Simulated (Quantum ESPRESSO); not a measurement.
# Band extrema and thermoelectric coefficients of Rb2Te

How do electrons and holes move in Rb2Te? Find the band edges, their curvature and the transport coefficients against doping.

Program: Quantum ESPRESSO 7.5. Level of theory: DFT LDA, scalar-relativistic, plane waves, GBRV ultrasoft pseudopotentials. Results are calculated unless marked as measured.

## 1. Starting point

Symmetry: Fm-3m, No. 225, cubic system. Conventional cell: a = 8.562 Å, b = 8.562 Å, c = 8.562 Å, α = 90.00°, β = 90.00°, γ = 90.00°. Nearest to Rb lie 4 Te at 3.71 Å. Nearest to Te lie 8 Rb at 3.71 Å. Farther neighbours and most contacts between anions are not listed.

As a file:

```cif
data_structure
_symmetry_space_group_name_H-M 'P 1'
_symmetry_Int_Tables_number 1
_cell_length_a 6.0544
_cell_length_b 6.0544
_cell_length_c 6.0544
_cell_angle_alpha 60.000
_cell_angle_beta 60.000
_cell_angle_gamma 60.000
_cell_volume 156.93
loop_
_atom_site_label
_atom_site_type_symbol
_atom_site_fract_x
_atom_site_fract_y
_atom_site_fract_z
_atom_site_occupancy
Rb1 Rb 0.25000 0.25000 0.25000 1
Rb2 Rb 0.75000 0.75000 0.75000 1
Te3 Te 0.00000 0.00000 0.00000 1
```

## 2. A first look on a coarse mesh

A coarse mesh with broad smearing shows cheaply whether there is a gap and how far the cell is from rest. The later settings follow from it.

probe.in reads:

```
 &control
    calculation='scf',
    prefix='x',
    outdir='./tmp',
    pseudo_dir='./pseudo',
    tprnfor=.true.,
    tstress=.true.,
    verbosity='high',
 /
 &system
    ibrav=0,
    nat=3,
    ntyp=2,
    ecutwfc=40.0,
    ecutrho=240.0,
    occupations='smearing',
    smearing='gaussian',
    degauss=0.01,
 /
 &electrons
    conv_thr=1.0d-07,
    mixing_beta=0.7,
    electron_maxstep=100,
 /
ATOMIC_SPECIES
 Rb     85.4678  Rb.upf
 Te    127.6000  Te.upf
CELL_PARAMETERS angstrom
     0.000000000    4.281104000    4.281104000
     4.281104000    0.000000000    4.281104000
     4.281104000    4.281104000    0.000000000
ATOMIC_POSITIONS crystal
 Rb     0.250000000   0.250000000   0.250000000
 Rb     0.750000000   0.750000000   0.750000000
 Te     0.000000000   0.000000000   0.000000000
K_POINTS automatic
 4 4 4 0 0 0
```

Started as:

```
$ OMP_NUM_THREADS=1 mpirun -n 4 pw.x -nk 4 -in probe.in > probe.out
```

Log:

```text
Program PWSCF v.7.5

     This program is part of the open-source Quantum ESPRESSO suite
     for quantum simulation of materials; please cite
         "P. Giannozzi et al., J. Phys.:Condens. Matter 21 395502 (2009);
         "P. Giannozzi et al., J. Phys.:Condens. Matter 29 465901 (2017);
         "P. Giannozzi et al., J. Chem. Phys. 152 154105 (2020);
     in publications or presentations arising from this work. More details at

     Message from routine setup:
     using ibrav=0 with symmetry is DISCOURAGED, use correct ibrav instead

     G-vector sticks info
     --------------------
     sticks:   dense  smooth     PW     G-vecs:    dense   smooth      PW
     Sum        2161    1429    421                66299    36085    5577

     Using Slab Decomposition

     bravais-lattice index     =            0
     lattice parameter (alat)  =      11.4411  a.u.
     unit-cell volume          =    1058.9951 (a.u.)^3
     number of atoms/cell      =            3
     number of atomic types    =            2
     number of electrons       =        24.00
     number of Kohn-Sham states=           16
     kinetic-energy cutoff     =      40.0000  Ry
     charge density cutoff     =     240.0000  Ry
     scf convergence threshold =      1.0E-07
     mixing beta               =       0.7000
     number of iterations used =            8  plain     mixing
     Exchange-correlation= SLA  PZ   NOGX NOGC
                           (   1   1   0   0   0   0   0)

     celldm(1)=  11.441149  celldm(2)=   0.000000  celldm(3)=   0.000000
     celldm(4)=   0.000000  celldm(5)=   0.000000  celldm(6)=   0.000000

     crystal axes: (cart. coord. in units of alat)
               a(1) = (   0.000000   0.707107   0.707107 )
               a(2) = (   0.707107   0.000000   0.707107 )
               a(3) = (   0.707107   0.707107   0.000000 )

     reciprocal axes: (cart. coord. in units 2 pi/alat)
               b(1) = ( -0.707107  0.707107  0.707107 )
               b(2) = (  0.707107 -0.707107  0.707107 )
               b(3) = (  0.707107  0.707107 -0.707107 )

     PseudoPot. # 1 for Rb read from file:
     ./pseudo/Rb.upf
     Pseudo is Ultrasoft + core correction, Zval =  9.0
     Using radial grid of  881 points,  6 beta functions with:
                l(1) =   0
                l(2) =   0
                l(3) =   1
                l(4) =   1
                l(5) =   2
                l(6) =   2
     Q(r) pseudized with  8 coefficients,  rinner =    1.900   1.900   1.900
                                                       1.900   1.900

     PseudoPot. # 2 for Te read from file:
     ./pseudo/Te.upf
     Pseudo is Ultrasoft + core correction, Zval =  6.0
     Using radial grid of  891 points,  5 beta functions with:
                l(1) =   0
                l(2) =   0
                l(3) =   1
                l(4) =   1
                l(5) =   2
     Q(r) pseudized with  6 coefficients,  rinner =    1.800   1.800   1.800
                                                       1.800   1.800

     atomic species   valence    mass     pseudopotential
     Rb                9.00    85.46780     Rb( 1.00)
     Te                6.00   127.60000     Te( 1.00)

     48 Sym. Ops., with inversion, found

                                    s                        frac. trans.

      isym =  1     identity

 cryst.   s( 1) = (     1          0          0      )
                  (     0          1          0      )
                  (     0          0          1      )

 cart.    s( 1) = (  1.0000000 -0.0000000  0.0000000 )
                  ( -0.0000000  1.0000000  0.0000000 )
                  ( -0.0000000  0.0000000  1.0000000 )

      isym =  2     180 deg rotation - cart. axis [0,0,1]

 cryst.   s( 2) = (     0          1         -1      )
                  (     1          0         -1      )
                  (     0          0         -1      )

 cart.    s( 2) = ( -1.0000000  0.0000000  0.0000000 )
                  (  0.0000000 -1.0000000  0.0000000 )
                  (  0.0000000 -0.0000000  1.0000000 )

      isym =  3     180 deg rotation - cart. axis [0,1,0]

 cryst.   s( 3) = (     0         -1          1      )
                  (     0         -1          0      )
                  (     1         -1          0      )

 cart.    s( 3) = ( -1.0000000 -0.0000000 -0.0000000 )
                  (  0.0000000  1.0000000 -0.0000000 )
                  (  0.0000000  0.0000000 -1.0000000 )

      isym =  4     180 deg rotation - cart. axis [1,0,0]

 cryst.   s( 4) = (    -1          0          0      )
                  (    -1          0          1      )
                  (    -1          1          0      )

 cart.    s( 4) = (  1.0000000  0.0000000 -0.0000000 )
                  ( -0.0000000 -1.0000000 -0.0000000 )
                  ( -0.0000000 -0.0000000 -1.0000000 )

      isym =  5     180 deg rotation - cart. axis [1,1,0]

 cryst.   s( 5) = (    -1          0          1      )
[...]
cart.    s( 5) = ( -0.0000000  1.0000000 -0.0000000 )
[...]
isym =  6     180 deg rotation - cart. axis [1,-1,0]

 cryst.   s( 6) = (     0         -1          0      )
[...]
cart.    s( 6) = (  0.0000000 -1.0000000 -0.0000000 )
[...]
isym =  7      90 deg rotation - cart. axis [0,0,-1]

 cryst.   s( 7) = (     0          1          0      )
[...]
cart.    s( 7) = (  0.0000000  1.0000000  0.0000000 )
[...]
isym =  8      90 deg rotation - cart. axis [0,0,1]

 cryst.   s( 8) = (     1          0         -1      )
[...]
cart.    s( 8) = ( -0.0000000 -1.0000000  0.0000000 )
[...]
isym =  9     180 deg rotation - cart. axis [1,0,1]

 cryst.   s( 9) = (    -1          1          0      )
[...]
cart.    s( 9) = (  0.0000000  0.0000000  1.0000000 )
[...]
isym = 10     180 deg rotation - cart. axis [-1,0,1]

 cryst.   s(10) = (     0          0         -1      )
[...]
cart.    s(10) = ( -0.0000000  0.0000000 -1.0000000 )
[...]
isym = 11      90 deg rotation - cart. axis [0,1,0]

 cryst.   s(11) = (     0          0          1      )
[...]
cart.    s(11) = ( -0.0000000 -0.0000000  1.0000000 )
[...]
isym = 12      90 deg rotation - cart. axis [0,-1,0]

 cryst.   s(12) = (     1         -1          0      )
[...]
cart.    s(12) = (  0.0000000 -0.0000000 -1.0000000 )
[...]
End of self-consistent calculation

          k = 0.0000 0.0000 0.0000 (  4573 PWs)   bands (ev):

   -24.4244 -24.3872  -8.6171  -8.6171  -8.6171  -8.4336  -8.4336  -8.4336
    -6.6819   1.7527   1.7527   1.7527   3.6044   6.1902   6.1902   8.1661

     occupation numbers
     1.0000   1.0000   1.0000   1.0000   1.0000   1.0000   1.0000   1.0000
     1.0000   1.0000   1.0000   1.0000   0.0000   0.0000   0.0000   0.0000

          k = 0.1768 0.1768-0.1768 (  4537 PWs)   bands (ev):

   -24.4188 -24.3925  -8.6143  -8.5934  -8.5934  -8.5102  -8.4634  -8.4634
    -6.5776   1.4572   1.8149   1.8149   4.5714   6.2908   6.2909   7.0877

     occupation numbers
     1.0000   1.0000   1.0000   1.0000   1.0000   1.0000   1.0000   1.0000
     1.0000   1.0000   1.0000   1.0000   0.0000   0.0000   0.0000   0.0000

          k =-0.3536-0.3536 0.3536 (  4512 PWs)   bands (ev):

   -24.4055 -24.4055  -8.6442  -8.5444  -8.5365  -8.5365  -8.5265  -8.5265
    -6.4848   1.3365   1.8785   1.8785   5.4880   5.9040   6.4919   6.4921

     occupation numbers
     1.0000   1.0000   1.0000   1.0000   1.0000   1.0000   1.0000   1.0000
     1.0000   1.0000   1.0000   1.0000   0.0000   0.0000   0.0000   0.0000

          k = 0.3536 0.0000 0.0000 (  4552 PWs)   bands (ev):

   -24.4180 -24.3932  -8.6411  -8.6411  -8.6340  -8.5010  -8.4188  -8.4188
    -6.5506   1.3412   1.8575   1.8575   4.8713   5.7870   6.5709   6.7470

     occupation numbers
     1.0000   1.0000   1.0000   1.0000   1.0000   1.0000   1.0000   1.0000
     1.0000   1.0000   1.0000   1.0000   0.0000   0.0000   0.0000   0.0000

          k =-0.1768-0.5303 0.5303 (  4514 PWs)   bands (ev):

[...]
occupation numbers
[...]
k = 0.0000-0.3536 0.3536 (  4514 PWs)   bands (ev):

[...]
occupation numbers
[...]
k =-0.7071 0.0000 0.0000 (  4488 PWs)   bands (ev):

   -24.4115 -24.3991  -8.8090  -8.6646  -8.6646  -8.4042  -8.4042  -8.3803
    -6.4436   1.1585   1.9568   1.9568   4.7912   5.7049   7.1722   7.3648

     occupation numbers
     1.0000   1.0000   1.0000   1.0000   1.0000   1.0000   1.0000   1.0000
     1.0000   1.0000   1.0000   1.0000   0.0000   0.0000   0.0000   0.0000

          k =-0.7071 0.3536 0.0000 (  4540 PWs)   bands (ev):

   -24.4053 -24.4053  -8.7921  -8.6833  -8.5374  -8.5374  -8.3935  -8.3911
    -6.4414   1.5349   1.5349   1.9468   4.9611   6.3249   6.3249   7.2071

     occupation numbers
     1.0000   1.0000   1.0000   1.0000   1.0000   1.0000   1.0000   1.0000
     1.0000   1.0000   1.0000   1.0000   0.0000   0.0000   0.0000   0.0000

     the Fermi energy is     2.9057 ev

!    total energy              =    -133.28681185 Ry
     estimated scf accuracy    <          9.5E-09 Ry
     smearing contrib. (-TS)   =      -0.00000000 Ry
     internal energy E=F+TS    =    -133.28681185 Ry

     The total energy is F=E-TS. E is the sum of the following terms:
     one-electron contribution =     -41.33430285 Ry
     hartree contribution      =      26.26192700 Ry
     xc contribution           =     -40.49256602 Ry
     ewald contribution        =     -77.72186998 Ry

     convergence has been achieved in   7 iterations

     negative rho (up, down):  1.272E-01 0.000E+00

     Forces acting on atoms (cartesian axes, Ry/au):

     atom    1 type  1   force =     0.00000000   -0.00000000   -0.00000000
     atom    2 type  1   force =    -0.00000000    0.00000000    0.00000000
     atom    3 type  2   force =    -0.00000000   -0.00000000   -0.00000000
     The non-local contrib.  to forces
     atom    1 type  1   force =    -0.00000000    0.00000000   -0.00000000
     atom    2 type  1   force =     0.00000000    0.00000000    0.00000000
     atom    3 type  2   force =    -0.00000000    0.00000000    0.00000000
     The ionic contribution  to forces
     atom    1 type  1   force =    -0.00000000    0.00000000   -0.00000000
     atom    2 type  1   force =     0.00000000   -0.00000000   -0.00000000
     atom    3 type  2   force =    -0.00000000   -0.00000000   -0.00000000
     The local contribution  to forces
     atom    1 type  1   force =     0.00000000    0.00000000    0.00000000
     atom    2 type  1   force =     0.00000000    0.00000000    0.00000000
     atom    3 type  2   force =    -0.00000000    0.00000000    0.00000000
     The core correction contribution to forces
     atom    1 type  1   force =    -0.00000000    0.00000000    0.00000000
     atom    2 type  1   force =    -0.00000000   -0.00000000   -0.00000000
     atom    3 type  2   force =    -0.00000000    0.00000000    0.00000000
     The Hubbard contrib.    to forces
     atom    1 type  1   force =     0.00000000    0.00000000    0.00000000
     atom    2 type  1   force =     0.00000000    0.00000000    0.00000000
     atom    3 type  2   force =     0.00000000    0.00000000    0.00000000
     The SCF correction term to forces
     atom    1 type  1   force =     0.00000000   -0.00000000   -0.00000000
     atom    2 type  1   force =     0.00000000   -0.00000000   -0.00000000
     atom    3 type  2   force =     0.00000000   -0.00000000   -0.00000000

     Total force =     0.000000     Total SCF correction =     0.000000

     Computing stress (Cartesian axis) and pressure

     negative rho (up, down):  1.272E-01 0.000E+00
          total   stress  (Ry/bohr**3)                   (kbar)     P=      -12.70
  -0.00008635  -0.00000000   0.00000000          -12.70       -0.00        0.00
  -0.00000000  -0.00008635   0.00000000           -0.00      -12.70        0.00
   0.00000000   0.00000000  -0.00008635            0.00        0.00      -12.70

     kinetic stress (kbar)   3534.72      0.00      0.00
                                0.00   3534.72     -0.00
                                0.00     -0.00   3534.72

     local   stress (kbar)  -1306.54     -0.00      0.00
                               -0.00  -1306.54      0.00
                                0.00      0.00  -1306.54

     nonloc. stress (kbar)   1333.71      0.00      0.00
                                0.00   1333.71      0.00
                                0.00      0.00   1333.71

     hartree stress (kbar)   1216.02      0.00      0.00
                                0.00   1216.02      0.00
                                0.00      0.00   1216.02

     exc-cor stress (kbar)   1996.91      0.00      0.00
                                0.00   1996.91      0.00
                                0.00      0.00   1996.91

     corecor stress (kbar)  -3188.72     -0.00     -0.00
                               -0.00  -3188.72     -0.00
                               -0.00     -0.00  -3188.72

     ewald   stress (kbar)  -3598.78      0.00      0.00
                                0.00  -3598.78      0.00
                                0.00      0.00  -3598.78

     hubbard stress (kbar)      0.00      0.00      0.00
                                0.00      0.00      0.00
                                0.00      0.00      0.00

     DFT-D   stress (kbar)      0.00      0.00      0.00
[...]
XDM     stress (kbar)      0.00      0.00      0.00
[...]
dft-nl  stress (kbar)      0.00      0.00      0.00
                                0.00      0.00      0.00
                                0.00      0.00      0.00

     TS-vdW  stress (kbar)      0.00      0.00      0.00
                                0.00      0.00      0.00
                                0.00      0.00      0.00

     MDB     stress (kbar)      0.00      0.00      0.00
                                0.00      0.00      0.00
                                0.00      0.00      0.00

     3D-RISM stress (kbar)      0.00      0.00      0.00
                                0.00      0.00      0.00
                                0.00      0.00      0.00

     Writing all to output data dir ./tmp/x.save/ :
     XML data file, charge density, pseudopotentials, collected wavefunctions

   JOB DONE.
```

Run time: 6.6 s. Hardware: 4 MPI ranks of Intel Xeon Platinum 8488C (Sapphire Rapids), shared host; peak memory 0.16 GiB.

This step gave:

* free energy: -1813.4595 eV
* energy per atom: -604.4865 eV
* volume per atom: 52.31 Å³
* pressure: -1.27 GPa
* gap on the ground-state mesh: 1.648 eV

The cell starts stretched (-1.3 GPa), and the mesh shows a gap of 1.65 eV.

[end of part 1 of 5]

[Launcher and loader lines and one remark on files are left out of these logs.]

[Logs are printed without paths, hosts, clocks, repeated set-up lines and the standing remarks that a program may print on its own settings, such as how far it seeks lower states.]

[Hosts, paths, dates, database ids (printed as entryN), source tags and the programs' standing remarks are cut or masked in the printed files.]
